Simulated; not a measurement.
# Calculated records

```
! title: Quasi-harmonic thermodynamics of GaAs (F-43m)
! method: DFT LDA, scalar-relativistic, plane waves, PAW
! program: unnamed code
! settings of one run: cutoff 487.2 eV, 8×8×8 k-mesh, fixed occupations, search for lower states off, highest temperature 800 K, menu sort converge, 4×4×4 q-mesh, PAW set soft 2
! cost: 8 runs, 56 min in all on 8 threads of Arm Neoverse V2, shared host (the runs of this entry)
! notes: The program’s warnings: phonon interpolation lacks quadrupole term and thermal expansion settings.
! settings of these figures: LDA, 487.2 eV, k 8×8×8, q 4×4×4
! volume expansion coefficient at 298 K: 18.60 1e-6/K
! C_P at 298 K: 23.28 J/mol-atom/K
! entropy at 298 K: 32.66 J/mol-atom/K
! isothermal bulk modulus at 298 K: 71.44 GPa
! Grüneisen parameter at 298 K: 0.7639
! volume at 298 K: 22.13 Å³/atom
! principal linear expansion coefficients at 298 K: 6.2, 6.2, 6.2 1e-6/K
CELL_PARAMETERS angstrom
0.00000 2.80157 2.80157
2.80157 0.00000 2.80157
2.80157 2.80157 0.00000
ATOMIC_POSITIONS crystal
Ga 0.00000 0.00000 0.00000
As 0.25000 0.25000 0.25000
```

[Logs are printed without paths, hosts, clocks, repeated set-up lines and the standing remarks that a program may print on its own settings, such as how far it seeks lower states.]

[Hosts, paths, dates, database ids (printed as entryN), source tags and the programs' standing remarks are cut or masked in the printed files.]

[A step with changed settings may run another functional than the one named; its input shows which.]
